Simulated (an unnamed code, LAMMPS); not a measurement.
# Ionic liquid Pyr13+ FSI- with Li salt at 400 K (118 atoms): cheaper and dearer calculations compared

Aim: see how far forces, energy, pressure and gap of ionic liquid Pyr13+ FSI- with Li salt at 400 K (118 atoms) move when the settings change, and what each change costs. A setting counts as converged where the r.m.s. difference of forces stays under 1 % of the r.m.s. force.

Main program and level: unnamed code; Kohn-Sham DFT, PBE+D4, PAW (set soft_2), plane waves.

### 1. Starting point

The cell holds 118 atoms: 24 C, 7 N, 54 H, 8 S, 16 O, 8 F and 1 Li. Cell: a = 10.965 Å, b = 10.965 Å, c = 10.965 Å, α = 90.0°, β = 90.0°, γ = 90.0°. 3 Pyr13+, 4 FSI-, 1 Li+ placed at random, at 1.4 g/cm³; overlaps pushed apart, then 10 ps at 700 K with Joung-Cheatham ions (J. Phys. Chem. B 112, 9020 (2008)); MMFF94 bonds, angles, torsions, charges and radii (Halgren, J. Comput. Chem. 17, 490 (1996)) in harmonic and 12-6 forms; charges of ions scaled by 0.8. Snapshot after 30 ps at 400 K and fixed volume.

Before any run, some limits are plain. The network of contacts between molecules at the start is that of the classical potential that made the cell, and needn't be the one that DFT or experiment would give. The density was typed from a rule of thumb and may lie off the real one at this temperature. Only the Γ point is sampled, in a cell whose shortest periodic width is 11 Å.

### 2. Making the structure

A classical potential supplies the starting structure, since it reaches far longer times than DFT.

This step: classical MD, Joung-Cheatham ions (J. Phys. Chem. B 112, 9020 (2008)); MMFF94 bonds, angles, torsions, charges and radii (Halgren, J. Comput. Chem. 17, 490 (1996)) in harmonic and 12-6 forms; charges of ions scaled by 0.8 (LAMMPS 22 Jul 2025 - Update 4).

in.lmp

```
# ionic liquid Pyr13+ FSI- with Li salt
units real
atom_style full
boundary p p p
bond_style harmonic
angle_style harmonic
dihedral_style opls
improper_style harmonic
special_bonds lj 0 0 0.5 coul 0 0 0.75
read_data data.lmp
neigh_modify delay 0 every 1 check yes one 4000
comm_modify cutoff 12.0
timestep 0.5
thermo_style custom step time temp pe press density
thermo_modify norm yes
# push overlapping molecules apart
pair_style soft 2.6
pair_coeff * * 0.0
variable a equal ramp(1,60)
fix ad all adapt 1 pair soft a * * v_a
velocity all create 700 255 mom yes dist gaussian
fix lim all nve/limit 0.03
fix lan all langevin 700 700 50 256 zero yes
thermo 1000
run 3000 post no
unfix ad
pair_style lj/cut/coul/long 9.0
pair_modify mix arithmetic tail yes
pair_coeff 1 1 0.0678 3.3680   # C
pair_coeff 2 2 0.0721 3.3270   # N
pair_coeff 3 3 0.0216 2.5400   # H
pair_coeff 4 4 0.0721 3.5530   # N
pair_coeff 5 5 0.2681 3.4180   # S
pair_coeff 6 6 0.0763 3.0960   # O
# [... 20 lines left out ...]
compute msd all msd com yes
thermo 7500
fix md all nvt temp 400 400 100
run 30000 post no
print "== T400: mean square displacement over the hold $(c_msd[4]:%.2f) A^2"
unfix md
uncompute msd
write_dump all custom T400.dump id type xs ys zs modify sort id
```

On the command line:

```sh
lmp -in in.lmp -log none -nocite
```

Numbers of over 12 decimals in the logs are rounded to 6 here.

The log of the run:

```text
LAMMPS (22 Jul 2025 - Update 4)
Reading data file ...
  orthogonal box = (0 0 0) to (10.96452 10.96452 10.96452)
  118 atoms
  orthogonal box = (0 0 0) to (10.96452 10.96452 10.96452)
  113 bonds
  214 angles
  267 dihedrals
   Step          Time           Temp          PotEng         Press         Density
         0   0              700            0.70800647    -11882.666      1.4010001
      1000   500            548.87382      2.6927518      9986.0911      1.4010001
      2000   1000           629.3721       2.7451511      24281.53       1.4010001
      3000   1500           583.53244      3.0036189      63133.704      1.4010001
Loop on 1 MPI rank(s) for 3000 steps with 118 atoms
PPPM initialization ...
  G vector (1/distance) = 0.28849004
  grid = 6 6 6
  estimated relative force accuracy = 4.1274449e-05
   Step          Time           Temp          PotEng         Press         Density
[... 16 lines left out ...]
Loop on 1 MPI rank(s) for 2000 steps with 118 atoms
WARNING: Bond/angle/dihedral extent > half of periodic box length
   Step          Time           Temp          PotEng         Press         Density
      2000   1000           606.39792     -1.4789874     -7793.2389      1.4010001
[... 5 lines left out ...]
Loop on 1 MPI rank(s) for 10000 steps with 118 atoms
   Step          Time           Temp          PotEng         Press         Density
[... 4 lines left out ...]
Loop on 1 MPI rank(s) for 5000 steps with 118 atoms
   Step          Time           Temp          PotEng         Press         Density
[... 2 lines left out ...]
     30000   29000          461.14689     -2.6051174     -1236.8776      1.4010001
     37500   36500          504.42909     -2.4940536     -6160.1557      1.4010001
     45000   44000          470.39822     -2.4122904      17500.362      1.4010001
     47000   46000          519.26832     -2.6375657      6330.621       1.4010001
Loop on 1 MPI rank(s) for 30000 steps with 118 atoms
== T400: mean square displacement over the hold 4.16 A^2
```

Hardware: 1 thread of Intel Xeon at 2.80GHz (Skylake/Cascade Lake), shared host.

The input also reads data.lmp (atoms, bonds and types; not printed here).

### 3. Plane-wave single point

The first run fixes the reference, at a cutoff of 420 eV.

input.yaml

```yaml
crystal:
  lattice:
    - [10.96452, 0.0, 0.0]
    - [0.0, 10.96452, 0.0]
    - [0.0, 0.0, 10.96452]
  atoms:
    - { symbol: C, position: [0.79122, 0.06364, 0.61665] }
    - { symbol: C, position: [0.80698, 0.9273, 0.59513] }
    - { symbol: C, position: [0.8407, 0.86282, 0.71296] }
    - { symbol: "N", position: [0.86475, 0.73056, 0.69717] }
    - { symbol: C, position: [0.92004, 0.67496, 0.81318] }
    - { symbol: C, position: [0.74661, 0.65941, 0.66557] }
    - { symbol: C, position: [0.76816, 0.6018, 0.54835] }
    - { symbol: C, position: [0.86436, 0.67884, 0.48776] }
    - { symbol: C, position: [0.95008, 0.70874, 0.59251] }
    - { symbol: H, position: [0.72285, 0.06833, 0.68925] }
    - { symbol: H, position: [0.86818, 0.10264, 0.65796] }
    - { symbol: H, position: [0.7681, 0.10985, 0.52939] }
    - { symbol: H, position: [0.88515, 0.9241, 0.53728] }
    - { symbol: H, position: [0.72086, 0.89909, 0.55321] }
    - { symbol: H, position: [0.92817, 0.8909, 0.74937] }
    - { symbol: H, position: [0.77274, 0.88225, 0.78098] }
    - { symbol: H, position: [0.93218, 0.57525, 0.79029] }
    - { symbol: H, position: [0.84957, 0.68227, 0.88456] }
    - { symbol: H, position: [0.00729, 0.72394, 0.81839] }
    - { symbol: H, position: [0.67311, 0.7272, 0.66107] }
    - { symbol: H, position: [0.72108, 0.59983, 0.73755] }
    - { symbol: H, position: [0.6876, 0.5871, 0.4882] }
    - { symbol: H, position: [0.80543, 0.5125, 0.57782] }
    - { symbol: H, position: [0.81669, 0.7535, 0.4395] }
    - { symbol: H, position: [0.90853, 0.60544, 0.43004] }
    - { symbol: H, position: [0.00456, 0.79117, 0.57262] }
    - { symbol: H, position: [0.00218, 0.62968, 0.61764] }
    - { symbol: C, position: [0.3667, 0.58701, 0.91277] }
    - { symbol: C, position: [0.44138, 0.61077, 0.02416] }
    - { symbol: C, position: [0.53154, 0.71559, 0.99648] }
    - { symbol: "N", position: [0.59409, 0.75803, 0.10908] }
    - { symbol: C, position: [0.67984, 0.66042, 0.16314] }
    - { symbol: C, position: [0.66703, 0.87422, 0.0943] }
    - { symbol: C, position: [0.67499, 0.9346, 0.21284] }
    - { symbol: C, position: [0.56675, 0.88482, 0.291] }
    - { symbol: C, position: [0.50558, 0.79457, 0.2075] }
    - { symbol: H, position: [0.29764, 0.65459, 0.91148] }
    - { symbol: H, position: [0.31144, 0.50407, 0.92712] }
    - { symbol: H, position: [0.43099, 0.5839, 0.83626] }
    - { symbol: H, position: [0.37465, 0.62834, 0.09717] }
    - { symbol: H, position: [0.48999, 0.52796, 0.05293] }
    - { symbol: H, position: [0.48442, 0.79266, 0.95266] }
    - { symbol: H, position: [0.59509, 0.67516, 0.92413] }
    - { symbol: H, position: [0.73625, 0.70085, 0.22837] }
    - { symbol: H, position: [0.72761, 0.62395, 0.08766] }
    - { symbol: H, position: [0.62397, 0.59275, 0.21769] }
    - { symbol: H, position: [0.61679, 0.92194, 0.02197] }
    - { symbol: H, position: [0.75492, 0.85923, 0.0528] }
    - { symbol: H, position: [0.75488, 0.90458, 0.25689] }
    - { symbol: H, position: [0.67404, 0.03337, 0.21379] }
    - { symbol: H, position: [0.60496, 0.83428, 0.37082] }
    - { symbol: H, position: [0.51298, 0.95878, 0.31157] }
    - { symbol: H, position: [0.43083, 0.83817, 0.15571] }
    - { symbol: H, position: [0.4615, 0.71422, 0.24735] }
    - { symbol: C, position: [0.09483, 0.403, 0.83822] }
    - { symbol: C, position: [0.07431, 0.29588, 0.91414] }
    - { symbol: C, position: [0.96447, 0.31486, 0.99851] }
    - { symbol: "N", position: [0.95821, 0.22723, 0.10717] }
    - { symbol: C, position: [0.99571, 0.10507, 0.07355] }
    - { symbol: C, position: [0.04593, 0.27163, 0.20274] }
    - { symbol: C, position: [0.97776, 0.25974, 0.32085] }
    - { symbol: C, position: [0.85945, 0.1931, 0.29681] }
    - { symbol: C, position: [0.83247, 0.23258, 0.1706] }
    - { symbol: H, position: [0.18609, 0.39795, 0.80226] }
    - { symbol: H, position: [0.07658, 0.47785, 0.89446] }
    - { symbol: H, position: [0.02552, 0.40171, 0.77111] }
    - { symbol: H, position: [0.15372, 0.27501, 0.95579] }
    - { symbol: H, position: [0.06265, 0.21921, 0.85211] }
    - { symbol: H, position: [0.87703, 0.29963, 0.94224] }
    - { symbol: H, position: [0.9627, 0.40305, 0.04434] }
    - { symbol: H, position: [0.09243, 0.10204, 0.05022] }
    - { symbol: H, position: [0.93884, 0.08277, 0.99286] }
    - { symbol: H, position: [0.97484, 0.04839, 0.14902] }
    - { symbol: H, position: [0.06487, 0.37035, 0.19121] }
    - { symbol: H, position: [0.12746, 0.21465, 0.21729] }
    - { symbol: H, position: [0.94697, 0.35021, 0.34799] }
    - { symbol: H, position: [0.03609, 0.2288, 0.39278] }
    - { symbol: H, position: [0.86987, 0.09832, 0.30358] }
    [... 34 atom lines left out ...]
    - { symbol: F, position: [0.52324, 0.04538, 0.61133] }
    - { symbol: S, position: [0.22545, 0.90566, 0.74212] }
    - { symbol: O, position: [0.12198, 0.9453, 0.81336] }
    - { symbol: O, position: [0.19951, 0.8178, 0.65148] }
    - { symbol: F, position: [0.30249, 0.82378, 0.84191] }
    - { symbol: Li, position: [0.33655, 0.70545, 0.54013] }
kpoints:
  mp_grid: { grid: [1, 1, 1] }
hamiltonian:
  xc: pbe
  dispersion: d4
scf:
  occupations: { method: fermi_dirac, width: 0.025 }
output:
  forces: true
  stress: true
  populations: true
  dos:
    method: { smearing: { sigma: 0.08 } }
    de: 0.1
    projected: { site_lists: { C: [C], F: [F], H: [H], Li: [Li], "N": ["N"] } }
  eigenvalues: true
  write_density: true
  write_potential: true
  volumetric_format: npy
  elf: true
```

On the command line:

```sh
dft run input.yaml --threads 4 --pin off --max-ram 15872MiB --backend cpu --events-out ev --progress --plain --runs-dir out
```

The log of the run:

```text
Engine: dft, x86_64-unknown-linux-gnu
Pseudopotentials: kind: paw
Pseudopotential: C, paw, valence charge 4, recommended cutoff 420 eV (normal), C.paw
Pseudopotential: N, paw, valence charge 5, recommended cutoff 420 eV (normal), N.paw
Pseudopotential: H, paw, valence charge 1, recommended cutoff 420 eV (normal), H.paw
Pseudopotential: S, paw, valence charge 6, recommended cutoff 420 eV (normal), S.paw
Pseudopotential: O, paw, valence charge 6, recommended cutoff 420 eV (normal), O.paw
Pseudopotential: F, paw, valence charge 7, recommended cutoff 420 eV (normal), F.paw
Pseudopotential: Li, paw, valence charge 3, recommended cutoff 420 eV (normal), Li.paw
[... 5 lines on functional and potentials left out ...]
Crystal: 118 atoms, lattice volume = 1318.162 Å³
Basis set: ecut = 420 eV, 25677 PW (Γ), exchange–correlation on 150×150×150 points (8 copies of the dense FFT grid, shifted against one another)
Bands: 312, of which v1, the nominal top of the filled ones, is band 194 counted from 1 (193 counted from 0)
Symmetry: 1 space group operations
Space group: P1 (ITA 1), of the structure as read, at distance tolerance 1.1e-4 Å
k-points: 1
[... 15 lines on functional and potentials left out ...]
Initial density: superposition of atomic densities (neutral atoms: chi_scale 0, normalization atom), corrected by the library's trained network
Initial wavefunctions: pseudopotential atomic-orbital guess
Functional: x = pbe(κ = 0.804, μ = 0.219515), c = pbe(β = 0.066725)
SCF iter   1: F=—  HF=-32530.773335 eV  |F-HF|=—  |Δ(HF+E_count)|=         —  Δρ=5.34e-3  dr2=6.38e-1  ethr=1.77e-3  ⟨swp⟩=7.0  Hψ=1506  notcnv=0  defer=37
preconditioner: auto → Resta (q_TF=auto, 2.225 Å⁻¹)  ε∞=2.5  [insulator: Δε(μ)=4.707 eV  Ē_g=15.917 eV  σ=0.025 eV  W_gap=1.00  n_scr=250 (ndim 8)  ℏωp=19.7 eV  f_vac=0.272  D(μ)=0.00/eV (n_scr^D=0)  ε∞_Penn≈2.5]
SCF iter   2: F=—  HF=-32530.557369 eV  |F-HF|=—  |Δ(HF+E_count)|=   2.16e-1  Δρ=2.65e-3  dr2=1.62e-1  ethr=1.64e-4  ⟨swp⟩=2.0  Hψ=441  notcnv=0  defer=112
SCF iter   3: F=—  HF=-32530.531264 eV  |F-HF|=—  |Δ(HF+E_count)|=   2.61e-2  Δρ=1.57e-3  dr2=4.23e-2  ethr=4.16e-5  ⟨swp⟩=3.0  Hψ=378  notcnv=0  defer=112
SCF iter   4: F=—  HF=-32530.519205 eV  |F-HF|=—  |Δ(HF+E_count)|=   1.21e-2  Δρ=5.92e-4  dr2=6.08e-3  ethr=1.09e-5  ⟨swp⟩=2.0  Hψ=531  notcnv=0  defer=112
SCF iter   5: F=—  HF=-32530.517980 eV  |F-HF|=—  |Δ(HF+E_count)|=   1.23e-3  Δρ=3.32e-4  dr2=1.48e-3  ethr=1.57e-6  ⟨swp⟩=2.0  Hψ=382  notcnv=0  defer=112
SCF iter   6: F=—  HF=-32530.517756 eV  |F-HF|=—  |Δ(HF+E_count)|=   2.24e-4  Δρ=1.37e-4  dr2=2.48e-4  ethr=3.81e-7  ⟨swp⟩=2.0  Hψ=385  notcnv=0  defer=112
SCF iter   7: F=—  HF=-32530.517720 eV  |F-HF|=—  |Δ(HF+E_count)|=   3.63e-5  Δρ=3.64e-5  dr2=2.02e-5  ethr=6.39e-8  ⟨swp⟩=2.0  Hψ=381  notcnv=0  defer=112
SCF iter   8: F=—  HF=-32530.515906 eV  |F-HF|=—  |Δ(HF+E_count)|=   1.81e-3  Δρ=2.37e-5  dr2=6.69e-6  ethr=5.21e-9  ⟨swp⟩=2.0  Hψ=503  notcnv=0  defer=112
SCF iter   9: F=—  HF=-32530.515906 eV  |F-HF|=—  |Δ(HF+E_count)|=   5.55e-7  Δρ=6.88e-6  dr2=6.84e-7  ethr=1.72e-9  ⟨swp⟩=2.0  Hψ=391  notcnv=0  defer=112
SCF iter  10: F=-32530.515906 eV  HF=-32530.515906 eV  |F-HF|=5.61e-8  |Δ(HF+E_count)|=   2.08e-8  Δρ=2.55e-6  dr2=9.36e-8  ethr=2.58e-11  ⟨swp⟩=18.0  Hψ=2912  notcnv=0
SCF 1 converged in 10 iterations: F = -32530.515906 eV  dr2 = 9.36e-8
  greatest PAW one-centre occupation: 1.000 electrons in one spin orbital (limit 2), on the Li atom at site 117 (counted from 0), in its partial waves of l = 0
WARN: The input density's exchange-correlation potential varies sharply where the density is thin. Do not read a vacuum level from v_tot or v_xc, or from such a field of the output density. On a cell that repeats whose density bears no net charge and no dipole along the vacuum's axis use v_es (v_loc + v_h of the components); [...]
SCF converged after 10 iterations
Free energy (F): -32530.515906 eV
Harris-Foulkes:  -32530.515906 eV  (|F-HF|=5.61e-8)
Internal energy: -32530.515906 eV  (E = F + TS)
E sigma→0 (E₀):  -32530.515906 eV
Fermi energy:    2.165299 eV
--- Per-component energies (eV) ---
  E_band       = -3248.960715
  E_kinetic    = 9331.401049
  E_local      = -33881.626920  (includes V_loc(G=0)·N_el)
  E_nonlocal   = 2598.390182
  E_hartree    = 12929.474790
  E_xc         = -4684.115102
  E_vxc        = -5651.904848  (∫ρ·V_xc dr)
  E_paw        = -12274.251875  (= ΣΔE_a)
  E_vpaw       = -1504.149378  (= ΣTr[D̂ρ^β])
  E_aug_tail   = -0.018718  (compensation charges beyond the density's cutoff)
  E_ewald      = -6542.683644
  E_disp       = -7.085667  (pairwise vdW)
  E_smearing   = -0.000000  (= −TS)
  E_closure    = -0.000000  (closes the sum)
  Σ components = -32530.515906   (vs F -32530.515906, Δ=0.00e0)
--- Forces (eV/Å), atoms counted from 1 ---
  atom   1  C     -1.45647654    -0.76650605     0.22261316
  atom   2  C      0.31682164     1.04738850     0.48175611
  atom   3  C      0.33772546     0.25200579    -0.45944444
  atom   4  N     -1.12300741    -1.37408056     0.94899343
  atom   5  C     -0.60741908    -0.47130412    -1.61093376
  atom   6  C     -1.28289712     2.52993564     0.64406314
  atom   7  C     -0.27358046    -1.74742155    -0.43765627
  atom   8  C      0.54228694    -2.28863724    -0.97304693
  atom   9  C     -0.79649171     1.11876026    -1.25014256
  atom  10  H     -0.47658318     0.76557221    -0.42224743
  atom  11  H      1.71492018     0.78434465     0.34924608
  atom  12  H     -0.13005629    -0.07987714     0.79499884
  atom  13  H      0.43392275    -0.62748382    -1.18605894
  atom  14  H      0.21611279    -0.58965739    -0.05817111
[...]
atom 117  F     -0.49743891     0.65056412    -0.15524160
  atom 118  Li    -0.37579034     0.18208193    -0.42220424
  max |Σ_I F_I| component: 1.07e-4 eV/Å
--- Stress (GPa, compression-positive) ---
        2.180003       0.810286       0.537105
        0.810286       2.793180       0.599577
        0.537105       0.599577       3.832353
  P = ⅓ Tr σ = 2.9352 GPa (29.352 kbar)
--- Band table (eV) ---
  k-point 0: bands = ["-43.5729", "-25.9435", "-25.9217", "-25.8093", [... 296 levels ...], "10.9624", "11.0180", "11.0586", "11.1095", "11.1727", "11.1930", "11.2418", "11.2989", "11.3853", "11.4314", "11.4726", "11.5288"]
--- Löwdin populations: 118 sites ---
  site symbol       q [e]
     0      C      4.4478
     1      C      4.2794
     2      C      4.1923
[...]
117     Li      2.2535
  spilling = 0.016987 (of n_electrons = 388.000000)
```

Elapsed: 12 s, on 4 threads of Intel Xeon Platinum 8488C (Sapphire Rapids), shared host; peak memory 1.6 GiB.

In the SCF lines HF is the Harris–Foulkes energy and dr2 the Hartree energy of the density residual, in eV; the loop may stop once dr2 is under the threshold and the program's other checks hold. Hψ counts applications of the Hamiltonian.

The program notes that the exchange-correlation potential is rough where the density is thin.

Read from the output:

```
free energy                                      : -32530.5159 eV
free energy per atom                             : -275.6823 eV/atom
SCF cycles                                       : 10
pressure                                         : 2.935 GPa
r.m.s. force component                           : 1.062 eV/Å
longest force                                    : 5.774 eV/Å
Fermi energy                                     : 2.165 eV
gap (highest filled to lowest empty level) : 4.593 eV
spilling of the projection                       : 0.01699
```

The r.m.s. force component of 1.1 eV/Å and the pressure of 2.9 GPa set the scale for the differences below.

### 4. Cutoff 500 eV

The basis is enlarged, to see how much basis error the reference still holds. It goes from 420 to 500 eV.

input.yaml, as its differences from that of step 3:

```diff
@@ -23,5 +23,3 @@
   eigenvalues: true
-  write_density: true
-  write_potential: true
-  volumetric_format: npy
-  elf: true
+basis:
+  ecutwfc: "500 eV"
```

The log of the run:

```text
[...]
Crystal: 118 atoms, lattice volume = 1318.162 Å³
Basis set: ecut = 500 eV, 33371 PW (Γ), exchange–correlation on 160×160×160 points (8 copies of the dense FFT grid, shifted against one another)
Bands: 312, of which v1, the nominal top of the filled ones, is band 194 counted from 1 (193 counted from 0)
Symmetry: 1 space group operations
[...]
k-points: 1
[...]
SCF iter   1: F=—  HF=-32531.124143 eV  |F-HF|=—  |Δ(HF+E_count)|=         —  Δρ=5.44e-3  dr2=6.39e-1  ethr=1.77e-3  ⟨swp⟩=6.0  Hψ=1520  notcnv=0  defer=38
[...]
SCF iter  10: F=—  HF=-32530.871090 eV  |F-HF|=—  |Δ(HF+E_count)|=   1.18e-8  Δρ=2.83e-6  dr2=1.07e-7  ethr=1.53e-10  ⟨swp⟩=2.0  Hψ=381  notcnv=0  defer=112
SCF iter  11: F=-32530.871090 eV  HF=-32530.871090 eV  |F-HF|=2.07e-8  |Δ(HF+E_count)|=   1.88e-8  Δρ=1.51e-6  dr2=2.84e-8  ethr=2.58e-11  ⟨swp⟩=13.0  Hψ=1826  notcnv=0
SCF 1 converged in 11 iterations: F = -32530.871090 eV  dr2 = 2.84e-8
[...]
SCF converged after 11 iterations
Free energy (F): -32530.871090 eV
[...]
Internal energy: -32530.871090 eV  (E = F + TS)
E sigma→0 (E₀):  -32530.871090 eV
Fermi energy:    2.165935 eV
[...]
Σ components = -32530.871090   (vs F -32530.871090, Δ=0.00e0)
--- Forces (eV/Å), atoms counted from 1 ---
  atom   1  C     -1.45650611    -0.75710668     0.22625308
  atom   2  C      0.31654420     1.04285951     0.47067685
  atom   3  C      0.33944438     0.25569576    -0.44815337
  atom   4  N     -1.12267153    -1.37207912     0.94943102
[...]
atom 118  Li    -0.37562317     0.18185165    -0.42254686
  max |Σ_I F_I| component: 7.29e-5 eV/Å
--- Stress (GPa, compression-positive) ---
        2.173302       0.815053       0.536944
        0.815053       2.787702       0.600206
        0.536944       0.600207       3.836043
  P = ⅓ Tr σ = 2.9323 GPa (29.323 kbar)
--- Band table (eV) ---
[...]
--- Löwdin populations: 118 sites ---
  site symbol       q [e]
     0      C      4.4476
     1      C      4.2793
     2      C      4.1922
[...]
117     Li      2.2536
  spilling = 0.017014 (of n_electrons = 388.000000)
```

The job ended after 12 s (4 threads; peak memory 2 GiB).

Forces differ from the reference by 4.3 meV/Å r.m.s., 0.40 % of their size, within a tolerance of 1 %; the energy by -3.0 meV/atom.

[end of part 1 of 4]

[Logs are printed without paths, hosts, clocks, repeated set-up lines and the standing remarks that a program may print on its own settings, such as how far it seeks lower states.]

[Hosts, paths, dates, database ids (printed as entryN), source tags and the programs' standing remarks are cut or masked in the printed files.]

[The MMFF94 radii named for the starting cell were scaled by 0.96; in molecules described by MMFF94, hydrogen bound to N, O or S took a small fixed 12-6 site in their place.]
